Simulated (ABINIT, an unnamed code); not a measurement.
# Iridium: heat capacity C_V against temperature, fitted and tested on a withheld row

The database entry behind the starting cell differs from later determinations by our own check (0.1 to 0.3 % short, probably kX units), so it need not match the best structure at ambient conditions.

System: Iridium, 1 Ir in the cell, space group Fm-3m. Cell as run: a = 2.735, b = 2.735, c = 2.735 Å, angles 60.0, 60.0, 60.0°, 1 atoms.

Method: DFT PBE, scalar-relativistic, plane waves, PseudoDojo norm-conserving pseudopotentials (ABINIT 10.8.3). Settings shared by all rows: cutoff 30 Ha, 12×12×12 k-mesh, nonlocal form Legendre, Gaussian occupations, smearing width 0.01 Ha, 6×6×6 q-mesh, DOS mesh 20×20×20. The electron-phonon coupling of Iridium (Fm-3m) is weak, λ = 0.41 with ω_log = 209 K, which gives an estimated Tc of 0.45 K at μ* = 0.13; the meshes were not tested. The base run prints -0.87 GPa, mostly the error of a finite basis; the relaxation, with a smoothed and higher cutoff, had brought the cell to rest. λ is 0.41 by tetrahedra on the dense mesh and 0.41 by the unnamed code's sums without a broadening; neither is converged in the meshes. These are harmonic frequencies at zero temperature: anharmonic shifts and linewidths and thermal expansion are left out. Spin-orbit coupling is left out, which can matter for the heavy elements here. The cutoff lies under the value recommended for these files.

Harmonic thermodynamic functions per atom, summed over the density of states scaled to three modes an atom; melting is ignored.

Computed values, one withheld:

```csv
temperature (K),heat capacity C_V (J/mol-atom/K)
0,0.00
50,7.38
100,17.53
200,22.74
300,?
400,24.37
500,24.57
600,24.68
700,24.75
800,24.80
900,24.83
1000,24.85
```

Choose a law, fit it, and give the withheld heat capacity C_V (temperature = 300 K).

**Law.** At high temperature the harmonic heat capacity approaches 3R as C_V = 3R (1 − Θ²/20T² + b/T⁴), a parabola in 1/T², with Θ the second-moment Debye temperature. Only rows above 0.85 × 3R are used. In symbols, C_V = c0 + c1 w + c2 w², w = 10⁴/T², with heat capacity C_V in J/mol-atom/K.

**Fit.** Least squares on 8 rows gives c0 = 24.9426, c1 = -9.3484 and c2 = 2.154.

```csv
temperature (K),w,computed,fit,computed − fit
200,0.25,22.74,22.740,0.000
400,0.0625,24.37,24.367,0.003
500,0.04,24.57,24.572,-0.002
600,0.027778,24.68,24.685,-0.005
700,0.020408,24.75,24.753,-0.003
800,0.015625,24.80,24.797,0.003
900,0.012346,24.83,24.828,0.002
1000,0.01,24.85,24.849,0.001
```

The intercept, 24.94, stands against 3R = 24.94 J/(mol K). From the linear term, Θ = √(−20 × 10⁴ c1 / c0) = 274 K.

**Prediction.** At temperature = 300 K, w = 0.11111, so the law predicts 23.930 J/mol-atom/K. The computed value is 23.93 J/mol-atom/K, within one unit of its last digit of the prediction. The row lies between fitted rows, so this is an interpolation. The miss is of the size of the rounding of the printed values.

Wall times in the study that this comes from, which may hold more runs than are used here (ABINIT, PBE, Ir, 1 atom, k-mesh 12×12×12, cutoff 30 Ha), on shared hosts:

| run | q-mesh | hardware | wall time |
| --- | --- | --- | --- |
| single point | – | 16 MPI ranks of Arm Neoverse V1 | 4.7 s |
| phonons by linear response | 6×6×6 | 16 MPI ranks of Arm Neoverse V1 | 33 min |
| phonon density of states | 6×6×6 | 1 thread of Arm Neoverse V1 | 0.71 s |

Each time is that of one step. Some steps read the files of earlier runs, which need not all be listed here.

[Host names and launcher messages were left out of these logs when they were recorded.]

[Logs are printed without paths, hosts, clocks, repeated set-up lines and the standing remarks that a program may print on its own settings, such as how far it seeks lower states.]

[Hosts, paths, dates, database ids (printed as entryN), source tags and the programs' standing remarks are cut or masked in the printed files.]
